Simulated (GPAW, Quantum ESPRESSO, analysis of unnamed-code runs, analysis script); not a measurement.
# Calculated records

## Where Al_i (8-fold void) puts its levels in Al2O3 (R-3c) (Quantum ESPRESSO)

The cell holds 81 atoms: 33 Al and 48 O. Its edges and angles: a = 10.292 Å, b = 10.292 Å, c = 10.292 Å, α = 55.4°, β = 55.4°, γ = 55.4°. It derives from Al2O3 (space group R-3c). Nearest the centre at fractional (0.495, 0.496, 0.009): Al81 at 0.07 Å, O10 at 1.83 Å, O47 at 1.84 Å, O28 at 1.89 Å, O59 at 1.89 Å, O36 at 1.94 Å, O75 at 1.95 Å, Al12 at 2.33 Å.

| Item | Value |
| --- | --- |
| method | Quantum ESPRESSO plane-wave DFT, PBEsol, GBRV 1.5 PBEsol potentials; relaxation of all atoms of a defect supercell (and 2 further levels or steps) |
| program | Quantum ESPRESSO 7.5 and analysis script |
| settings of one run | k points one point (1/4, 1/4, 1/4), cutoff 544.228 eV, 198 bands, potential files O: o_pbesol_v1.2.uspp.F.UPF, Al: al_pbesol_v1.uspp.F.UPF, valence O: 6.0, Al: 3.0 e, potential kinds O: us, Al: us, pp set GBRV 1.5 PBEsol, ecut scale 0.9, twin task dl-2618a19cbda0d810, cell from relaxed with Quantum ESPRESSO at this level in an earlier run |
| cost | 4 runs, 45 min in all on 4 MPI ranks of Arm Neoverse V2, shared host (the runs of this entry) |
| notes | The program’s warnings: the system is metallic, specify occupations. Of the steps between neighbouring charges, (+1/0) (7.32 eV) lies outside the gap. Where such a step puts a carrier into a host band, it costs more at these k-points than at the band edge (no band-filling term is applied), and its value means little; where the carrier stays bound, the too small gap or a large relaxation puts the step outside. Keep in mind: one k-point off the zone centre stands for the whole zone; PBEsol makes the gap too small and tends to spread out bound carriers. |
| gap of the host | 5.99 eV |
| formation energy at charge plus 3, Fermi level at the valence top, the exchanged atoms from their elements | -6.05 eV |

With Quantum ESPRESSO, Al_i (8-fold void) has (+3/+2) at 5.28 and (+2/+1) at 5.61 eV from the valence top, in doubt (see the remarks), in a gap of 5.99 eV (charges 0 to +3 were run). The largest correction, 2.182 eV at charge +3, is 2.044 eV from the point charge and 0.138 eV from the shift.

[Hosts, paths, dates, database ids (printed as entryN), source tags and the programs' standing remarks are cut or masked in the printed files.]
